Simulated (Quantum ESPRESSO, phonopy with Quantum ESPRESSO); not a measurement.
# RbH (Fm-3m): linear response and finite displacements, part 2 of 4

Do displaced supercells give the phonons of RbH (Fm-3m) that linear response gives?

Quantum ESPRESSO 7.5; DFT LDA, scalar-relativistic, plane waves, PseudoDojo norm-conserving pseudopotentials.

So far. Step 2 (A probe with smearing): A gap of 2.5 eV opens on this mesh, so the crystal is taken as an insulator; the start stands at -1.5 GPa. Step 4 (Self-consistent run for the response): The cell stands at -0.0030 GPa, close enough for phonons. The relaxed cell has a = 5.786 Å (conventional setting).

The database entry behind the starting cell differs from later determinations by our own check (0.1 to 0.3 % short, probably kX units), so it need not match the best structure at ambient conditions.

### 5. Linear response on the mesh

Linear response treats each wavevector in the unit cell, with no supercell; the 2×2×2 mesh fixes the range of the force constants to be had.

ph.in

```
phonons
&INPUTPH
  prefix = 'x'
  outdir = './tmp'
  fildyn = 'x.dyn'
  tr2_ph = 1.0d-18
  epsil  = .true.
  ldisp  = .true.
  nq1    = 2
  nq2    = 2
  nq3    = 2
/
```

On the command line:

```bash
$ OMP_NUM_THREADS=1 mpirun -n 2 ph.x -nk 2 -in ph.in > ph.out
```

Numbers of over 12 decimals in the logs are rounded to 6 here.

The program printed:

```text
[banners, grids, parts of the stress and lines that vanish by symmetry left out]
[banner, memory and clock lines left out]
Program PHONON v.7.5

     ./tmp/x.save/

     IMPORTANT: XC functional enforced from input :
     Exchange-correlation= PW
                           (   1   4   0   0   0   0   0)
     Any further DFT definition will be discarded
     Please, verify this is what you really want

     G-vector sticks info

     Reading collected, re-writing distributed wavefunctions in ./tmp/

     Dynamical matrices for ( 2, 2, 2)  uniform grid of q-points
     (   3 q-points):
       N         xq(1)         xq(2)         xq(3)
       1   0.000000000   0.000000000   0.000000000
       2   0.500000000  -0.500000000   0.500000000
       3   0.000000000  -1.000000000   0.000000000

     Number and degeneracy of irreps per q-point
       N         xq(1)         xq(2)         xq(3)   N irreps
       1   0.000000000   0.000000000   0.000000000       2
        3   3
       2   0.500000000  -0.500000000   0.500000000       4
        1   2   1   2
       3   0.000000000  -1.000000000   0.000000000       4
        1   1   2   2

     Calculation of q =    0.0000000   0.0000000   0.0000000

     phonons

     bravais-lattice index     =            2
     lattice parameter (alat)  =      10.9339  a.u.
     unit-cell volume          =     326.7853 (a.u.)^3
     number of atoms/cell      =            2
     number of atomic types    =            2
     kinetic-energy cut-off    =      74.0000  Ry
     charge density cut-off    =     296.0000  Ry
     convergence threshold     =      1.0E-18
     beta                      =       0.7000
     number of iterations used =            4
     Exchange-correlation= PW
                           (   1   4   0   0   0   0   0)

     celldm(1)=   10.93388  celldm(2)=    0.00000  celldm(3)=    0.00000
     celldm(4)=    0.00000  celldm(5)=    0.00000  celldm(6)=    0.00000

     crystal axes: (cart. coord. in units of alat)
               a(1) = ( -0.5000  0.0000  0.5000 )
               a(2) = (  0.0000  0.5000  0.5000 )
               a(3) = ( -0.5000  0.5000  0.0000 )

     reciprocal axes: (cart. coord. in units 2 pi/alat)
               b(1) = ( -1.0000 -1.0000  1.0000 )
               b(2) = (  1.0000  1.0000  1.0000 )
               b(3) = ( -1.0000  1.0000 -1.0000 )

     Atoms inside the unit cell:

     Cartesian axes

     site n.  atom      mass           positions (alat units)
        1  Rb     85.4678   tau(    1) = (    0.00000    0.00000    0.00000  )
        2  H       1.0080   tau(    2) = (   -0.50000    0.50000    0.50000  )

     Computing dynamical matrix for
                    q = (   0.0000000   0.0000000   0.0000000 )

     49 Sym.Ops. (with q -> -q+G )

     G cutoff =  896.3555  (  27989 G-vectors)     FFT grid: ( 45, 45, 45)
     number of k points=    16

     PseudoPot. # 1 for Rb read from file:
     ./pseudo/Rb.upf
     Pseudo is Norm-conserving + core correction, Zval =  9.0

     PseudoPot. # 2 for H  read from file:
     ./pseudo/H.upf
     Pseudo is Norm-conserving, Zval =  1.0

     Mode symmetry, O_h (m-3m)  point group:

     Electric field:
     Dielectric constant
     Born effective charges in two ways

     Atomic displacements:
     There are    2 irreducible representations

     Representation     1      3 modes -  To be done

     Representation     2      3 modes -  To be done

     Alpha used in Ewald sum =   2.8000

     Electric Fields Calculation

      thresh= 1.000E-02 alpha_mix =  0.700 |ddv_scf|^2 =  1.882E-08

      [... iterations left out ...]
      thresh= 1.690E-10 alpha_mix =  0.700 |ddv_scf|^2 =  1.839E-19

     End of electric fields calculation

          Dielectric constant in cartesian axis

          (       3.156601993      -0.000000000       0.000000000 )
          (      -0.000000000       3.156601993       0.000000000 )
          (       0.000000000      -0.000000000       3.156601993 )

          Effective charges (d Force / dE) in cartesian axis without acoustic sum rule applied (asr)

           atom    1  Rb    Mean Z*:        1.03267
      Ex  (        1.03267       -0.00000       -0.00000 )
      Ey  (       -0.00000        1.03267       -0.00000 )
      Ez  (        0.00000       -0.00000        1.03267 )
           atom    2  H     Mean Z*:       -1.03436
      Ex  (       -1.03436       -0.00000       -0.00000 )
      Ey  (       -0.00000       -1.03436        0.00000 )
      Ez  (       -0.00000        0.00000       -1.03436 )

          Effective charges Sum: Mean:       -0.00169
             -0.00169       -0.00000       -0.00000
             -0.00000       -0.00169       -0.00000
             -0.00000       -0.00000       -0.00169

          Effective charges (d Force / dE) in cartesian axis with asr applied:
           atom    1  Rb    Mean Z*:        1.03351
      E*x (        1.03351       -0.00000        0.00000 )
      E*y (       -0.00000        1.03351       -0.00000 )
      E*z (        0.00000       -0.00000        1.03351 )
           atom    2  H     Mean Z*:       -1.03351
      E*x (       -1.03351        0.00000       -0.00000 )
      E*y (        0.00000       -1.03351        0.00000 )
      E*z (       -0.00000        0.00000       -1.03351 )

     Representation #   1 modes #   1   2   3

     Self-consistent Calculation

      thresh= 1.000E-02 alpha_mix =  0.700 |ddv_scf|^2 =  3.079E-09

      [... iterations left out ...]
      thresh= 2.687E-10 alpha_mix =  0.700 |ddv_scf|^2 =  1.989E-20

     End of self-consistent calculation

     Convergence has been achieved

     Representation #   2 modes #   4   5   6

     Self-consistent Calculation

      thresh= 1.000E-02 alpha_mix =  0.700 |ddv_scf|^2 =  2.617E-07

      [... iterations left out ...]
      thresh= 4.493E-10 alpha_mix =  0.700 |ddv_scf|^2 =  2.060E-19

     End of self-consistent calculation

     Convergence has been achieved

     Number of q in the star =    1
     List of q in the star:
          1   0.000000000   0.000000000   0.000000000

          Dielectric constant in cartesian axis

          (       3.156601993      -0.000000000       0.000000000 )
          (      -0.000000000       3.156601993       0.000000000 )
          (       0.000000000      -0.000000000       3.156601993 )

          Effective charges (d Force / dE) in cartesian axis without acoustic sum rule applied (asr)

           atom    1  Rb    Mean Z*:        1.03267
      Ex  (        1.03267       -0.00000       -0.00000 )
      Ey  (       -0.00000        1.03267       -0.00000 )
      Ez  (        0.00000       -0.00000        1.03267 )
           atom    2  H     Mean Z*:       -1.03436
      Ex  (       -1.03436       -0.00000       -0.00000 )
      Ey  (       -0.00000       -1.03436        0.00000 )
      Ez  (       -0.00000        0.00000       -1.03436 )

          Effective charges Sum: Mean:       -0.00169
             -0.00169       -0.00000       -0.00000
             -0.00000       -0.00169       -0.00000
             -0.00000       -0.00000       -0.00169

          Effective charges (d Force / dE) in cartesian axis with asr applied:
           atom    1  Rb    Mean Z*:        1.03351
      E*x (        1.03351       -0.00000        0.00000 )
      E*y (       -0.00000        1.03351       -0.00000 )
      E*z (        0.00000       -0.00000        1.03351 )
           atom    2  H     Mean Z*:       -1.03351
      E*x (       -1.03351        0.00000       -0.00000 )
      E*y (        0.00000       -1.03351        0.00000 )
      E*z (       -0.00000        0.00000       -1.03351 )

          Effective charges (d P / du) in cartesian axis

           atom      1Rb
      Px  (        1.03267        0.00000       -0.00000 )
      Py  (        0.00000        1.03267        0.00000 )
      Pz  (       -0.00000        0.00000        1.03267 )
           atom      2H
      Px  (       -1.03436        0.00000        0.00000 )
      Py  (        0.00000       -1.03436       -0.00000 )
      Pz  (        0.00000       -0.00000       -1.03436 )

     Diagonalizing the dynamical matrix

     q = (    0.000000000   0.000000000   0.000000000 )

 **************************************************************************
     freq (    1) =       0.014821 [THz] =       0.494376 [cm-1]
     freq (    2) =       0.014821 [THz] =       0.494376 [cm-1]
     freq (    3) =       0.014821 [THz] =       0.494376 [cm-1]
     freq (    4) =      14.462684 [THz] =     482.423196 [cm-1]
     freq (    5) =      14.462684 [THz] =     482.423196 [cm-1]
     freq (    6) =      14.462684 [THz] =     482.423196 [cm-1]
 **************************************************************************

     Mode symmetry, O_h (m-3m)  point group:

     freq (   1-   3) =          0.5  [cm-1]   --> T_1u G_15  G_4- I
     freq (   4-   6) =        482.4  [cm-1]   --> T_1u G_15  G_4- I

     Calculation of q =    0.5000000  -0.5000000   0.5000000
     [... set-up and bands at k+q left out ...]

     Mode symmetry, D_3d (-3m)  point group:

     Atomic displacements:
     There are    4 irreducible representations

     Representation     1      1 modes -  To be done

     Representation     2      2 modes -  To be done

     Representation     3      1 modes -  To be done

     Representation     4      2 modes -  To be done

     Message from routine init_vloc:
     Interpolation table for Vloc re-allocated

     Alpha used in Ewald sum =   2.8000

     Representation #   1 mode #   1

     Self-consistent Calculation

      thresh= 1.000E-02 alpha_mix =  0.700 |ddv_scf|^2 =  7.592E-07

      [... iterations left out ...]
      thresh= 3.287E-10 alpha_mix =  0.700 |ddv_scf|^2 =  1.109E-19

     End of self-consistent calculation

     Convergence has been achieved

     Representation #   2 modes #   2   3

     Self-consistent Calculation

[...]
[... iterations left out ...]
[...]
End of self-consistent calculation

     Convergence has been achieved

     Representation #   3 mode #   4

     Self-consistent Calculation

[...]
[... iterations left out ...]
[...]
End of self-consistent calculation

     Convergence has been achieved

     Representation #   4 modes #   5   6

     Self-consistent Calculation

[...]
[... iterations left out ...]
[...]
End of self-consistent calculation

     Convergence has been achieved

     Number of q in the star =    4
     List of q in the star:
          1   0.500000000  -0.500000000   0.500000000
          2   0.500000000   0.500000000  -0.500000000
          3  -0.500000000  -0.500000000  -0.500000000
          4   0.500000000  -0.500000000  -0.500000000

     Diagonalizing the dynamical matrix

     q = (    0.500000000  -0.500000000   0.500000000 )

 **************************************************************************
     freq (    1) =       1.712973 [THz] =      57.138619 [cm-1]
     freq (    2) =       1.712973 [THz] =      57.138619 [cm-1]
     freq (    3) =       2.862944 [THz] =      95.497534 [cm-1]
     freq (    4) =      16.700792 [THz] =     557.078442 [cm-1]
     freq (    5) =      16.700792 [THz] =     557.078442 [cm-1]
     freq (    6) =      22.769406 [THz] =     759.505624 [cm-1]
 **************************************************************************

     Mode symmetry, D_3d (-3m)  point group:

     freq (   1-   2) =         57.1  [cm-1]   --> E_u  L_3'
     freq (   3-   3) =         95.5  [cm-1]   --> A_2u L_2'
     freq (   4-   5) =        557.1  [cm-1]   --> E_g  L_3
     freq (   6-   6) =        759.5  [cm-1]   --> A_1g L_1

     Calculation of q =    0.0000000  -1.0000000   0.0000000
     [... set-up and bands at k+q left out ...]

     Mode symmetry, D_4h(4/mmm) point group:

     Atomic displacements:
     There are    4 irreducible representations

     Representation     1      1 modes -  To be done

     Representation     2      1 modes -  To be done

     Representation     3      2 modes -  To be done

     Representation     4      2 modes -  To be done

     Alpha used in Ewald sum =   2.8000

     Representation #   1 mode #   1

     Self-consistent Calculation

[...]
[... iterations left out ...]
[...]
End of self-consistent calculation

     Convergence has been achieved

     Representation #   2 mode #   2

     Self-consistent Calculation

[...]
[... iterations left out ...]
[...]
End of self-consistent calculation

     Convergence has been achieved

     Representation #   3 modes #   3   4

     Self-consistent Calculation

      thresh= 1.000E-02 alpha_mix =  0.700 |ddv_scf|^2 =  1.703E-08

      [... iterations left out ...]
      thresh= 1.994E-10 alpha_mix =  0.700 |ddv_scf|^2 =  5.825E-20

     End of self-consistent calculation

     Convergence has been achieved

     Representation #   4 modes #   5   6

     Self-consistent Calculation

      thresh= 1.000E-02 alpha_mix =  0.700 |ddv_scf|^2 =  1.131E-06

      [... iterations left out ...]
      thresh= 1.208E-10 alpha_mix =  0.700 |ddv_scf|^2 =  2.935E-20

     End of self-consistent calculation

     Convergence has been achieved

     Number of q in the star =    3
     List of q in the star:
          1   0.000000000  -1.000000000   0.000000000
          2  -1.000000000   0.000000000   0.000000000
          3   0.000000000   0.000000000   1.000000000

     Diagonalizing the dynamical matrix

     q = (    0.000000000  -1.000000000   0.000000000 )

 **************************************************************************
     freq (    1) =       1.532145 [THz] =      51.106847 [cm-1]
     freq (    2) =       1.532145 [THz] =      51.106847 [cm-1]
     freq (    3) =       2.766404 [THz] =      92.277297 [cm-1]
     freq (    4) =      15.778201 [THz] =     526.304144 [cm-1]
     freq (    5) =      15.778201 [THz] =     526.304144 [cm-1]
     freq (    6) =      18.271278 [THz] =     609.464233 [cm-1]
 **************************************************************************

     Mode symmetry, D_4h(4/mmm) point group:

     freq (   1-   2) =         51.1  [cm-1]   --> E_u  X_5' M_5'
     freq (   3-   3) =         92.3  [cm-1]   --> A_2u X_4' M_4'
     freq (   4-   5) =        526.3  [cm-1]   --> E_u  X_5' M_5'
     freq (   6-   6) =        609.5  [cm-1]   --> A_2u X_4' M_4'
```

Run time: 9.3 min. Hardware: 2 MPI ranks of Arm Neoverse N1, shared host.

Read from the output:

| Property | Result |
| --- | --- |
| miss of the charge sum rule | 0.001690 e |
| largest acoustic frequency at the zone centre before the sum rule | 0.49 cm⁻¹ |
| highest optical zone-centre mode (no LO-TO term) | 482.4 cm⁻¹ |
| lowest optical zone-centre mode | 482.4 cm⁻¹ |
| mean high-frequency dielectric constant | 3.157 |
| largest Born charge in size (third of the trace) | 1.034 e |
| lowest mode on the q mesh (acoustic ones at the zone centre apart) | 51.11 cm⁻¹ |

Frequencies (cm⁻¹) at each irreducible wavevector; negative means imaginary. Frequencies by wavevector:

| q (fractions) | star | mode 1 | mode 2 | mode 3 | mode 4 | mode 5 | mode 6 |
| --- | --- | --- | --- | --- | --- | --- | --- |
| 0 0 0 | 1 | 0.49 | 0.49 | 0.49 | 482.4 | 482.4 | 482.4 |
| 0 0 -0.5 | 4 | 57.14 | 57.14 | 95.5 | 557.1 | 557.1 | 759.5 |
| 0 -0.5 -0.5 | 3 | 51.11 | 51.11 | 92.28 | 526.3 | 526.3 | 609.5 |

Optical modes; normalised displacements of the dynamical-matrix file. The modes at Γ (shares of kinetic energy by element, %):

| mode | frequency (cm⁻¹) | symmetry | Rb % | H % |
| --- | --- | --- | --- | --- |
| 1 | 482.4 | T1u | 1 | 99 |
| 2 | 482.4 | T1u | 1 | 99 |
| 3 | 482.4 | T1u | 1 | 99 |

Displacements in mode 2 (482.4 cm⁻¹), the largest set to 1:
```
Rb1  0.00  0.00 -0.01
H2  -0.06  0.16  1.00
```

Born charge (rows field, columns displacement), before the sum rule (e), principal values of the symmetric part by kind of site:

| atom | atoms with these values | low | middle | high | mean |
| --- | --- | --- | --- | --- | --- |
| Rb1 | 1 | 1.03 | 1.03 | 1.03 | 1.03 |
| H2 | 1 | -1.03 | -1.03 | -1.03 | -1.03 |

In full for H2:

```
-1.03  0.00  0.00
 0.00 -1.03  0.00
 0.00  0.00 -1.03
```

High-frequency dielectric tensor:

```
3.16 0.00 0.00
0.00 3.16 0.00
0.00 0.00 3.16
```

The acoustic modes at Γ come out as far as 0.5 cm⁻¹ from zero, where they should vanish, a small numerical error; the Born charges miss their sum rule by 0.0017 e, which is good.

### 6. Force constants in real space

The dynamical matrices of the mesh are Fourier-transformed to force constants in real space, after the long-range dipole part is taken out.

q2r.in

```
&INPUT
  fildyn = 'x.dyn'
  zasr   = 'simple'
  flfrc  = 'x.fc'
/
```

On the command line:

```bash
$ q2r.x < q2r.in > q2r.out
```

The program printed:

```text
[banners, grids, parts of the stress and lines that vanish by symmetry left out]
[banner, memory and clock lines left out]
Program Q2R v.7.5

  reading grid info from file x.dyn0

  reading force constants from file x.dyn1
 macroscopic fields = T
   3.15660  -0.00000   0.00000
  -0.00000   3.15660  -0.00000
[...]
na=            1
[...]
na=            2
[...]
-0.00000  -1.03436   0.00000
  -0.00000   0.00000  -1.03436
  alpha Ewald:    3.028228
  nqs=            1
 q=   0.00000000  0.00000000  0.00000000
  reading force constants from file x.dyn2
  alpha Ewald:    3.028228
  nqs=            4
 q=   0.50000000 -0.50000000  0.50000000
[...]
reading force constants from file x.dyn3
  alpha Ewald:    3.028228
  nqs=            3
[...]
q=  -1.00000000  0.00000000  0.00000000
 q=   0.00000000  0.00000000  1.00000000

      q-space grid ok, #points =    8

      fft-check success (sum of imaginary terms < 10^-12)
```

Run time: 0.57 s. Hardware: 1 thread.

### 7. Interpolated phonon bands

From the force constants any wavevector is cheap; points of the mesh come back as solved, but for the sum rule and, in polar crystals, the LO-TO term at Γ; the rest is interpolation.

matdyn.in

```
&INPUT
  asr              = 'simple'
  flfrc            = 'x.fc'
  flfrq            = 'x.freq'
  flvec            = 'x.modes'
  q_in_band_form   = .true.
  q_in_cryst_coord = .true.
/
8
  0.0000000   0.0000000   0.0000000  12  ! GAMMA
  0.0000000   0.5000000   0.5000000  12  ! X
  0.0000000   0.6250000   0.3750000   1  ! U
 -0.3750000   0.3750000   0.0000000  12  ! K
  0.0000000   0.0000000   0.0000000  12  ! GAMMA
  0.0000000   0.5000000   0.0000000  12  ! L
 -0.2500000   0.5000000   0.2500000  12  ! W
  0.0000000   0.5000000   0.5000000   1  ! X
```

On the command line:

```bash
$ matdyn.x -in matdyn.in > matdyn.out
```

The program printed:

```text
[banner, memory and clock lines left out]
Program MATDYN v.7.5

 mass for atomic type   1 not given; uses mass from file x.fc
 mass for atomic type   2 not given; uses mass from file x.fc
```

Wall time 0.58 s (1 thread).

This step gave:

- lowest frequency on the path: 0 cm⁻¹

Matdyn.x, sum rule simple. Phonon branches along the path, in cm⁻¹:

| point | branch 1 | branch 2 | branch 3 | branch 4 | branch 5 | branch 6 |
| --- | --- | --- | --- | --- | --- | --- |
| Γ | 0 | 0 | 0 | 482 | 482 | 760 |
| halfway | 38 | 38 | 78 | 530 | 530 | 709 |
| X | 51 | 51 | 92 | 526 | 526 | 610 |
| halfway | 53 | 59 | 90 | 529 | 548 | 608 |
| U | 56 | 74 | 83 | 534 | 599 | 604 |
| jump to K | 56 | 74 | 83 | 534 | 599 | 604 |
| halfway | 47 | 52 | 75 | 520 | 554 | 736 |
| Γ | 0 | 0 | 0 | 482 | 482 | 760 |
| halfway | 43 | 43 | 67 | 521 | 521 | 760 |
| L | 57 | 57 | 96 | 557 | 557 | 760 |
| halfway | 59 | 67 | 88 | 546 | 574 | 688 |
| W | 68 | 75 | 75 | 565 | 586 | 586 |
| halfway | 60 | 60 | 88 | 546 | 548 | 606 |
| X | 51 | 51 | 92 | 526 | 526 | 610 |

The phonon branches as a text plot (rows in cm⁻¹):

```
    744 |*****                  *********************
    713 |     **              **                     *
    681 |       **           *                        *
    649 |         *         *                          *
    618 |          *********                            **   ****
    586 |                ******                       *******
    554 |              **      **             *****************
    523 |    **********************        ***                 **
    491 |****                     *********
    459 |
    428 |
    396 |
    364 |
    333 |
    301 |
    269 |
    238 |
    206 |
    174 |
    143 |
    111 |                                        **
     79 |     ********************          *****  **************
     48 |  *************************     ****************    ****
     16 |*****                     ********
         Γ           X  U|K            Γ         L        W     X
```

All branches are real along the path.

(Continued in part 3 of 4.)

[Host names and launcher messages were left out of these logs when they were recorded.]

[Logs are printed without paths, hosts, clocks, repeated set-up lines and the standing remarks that a program may print on its own settings, such as how far it seeks lower states.]

[Hosts, paths, dates, database ids (printed as entryN), source tags and the programs' standing remarks are cut or masked in the printed files.]
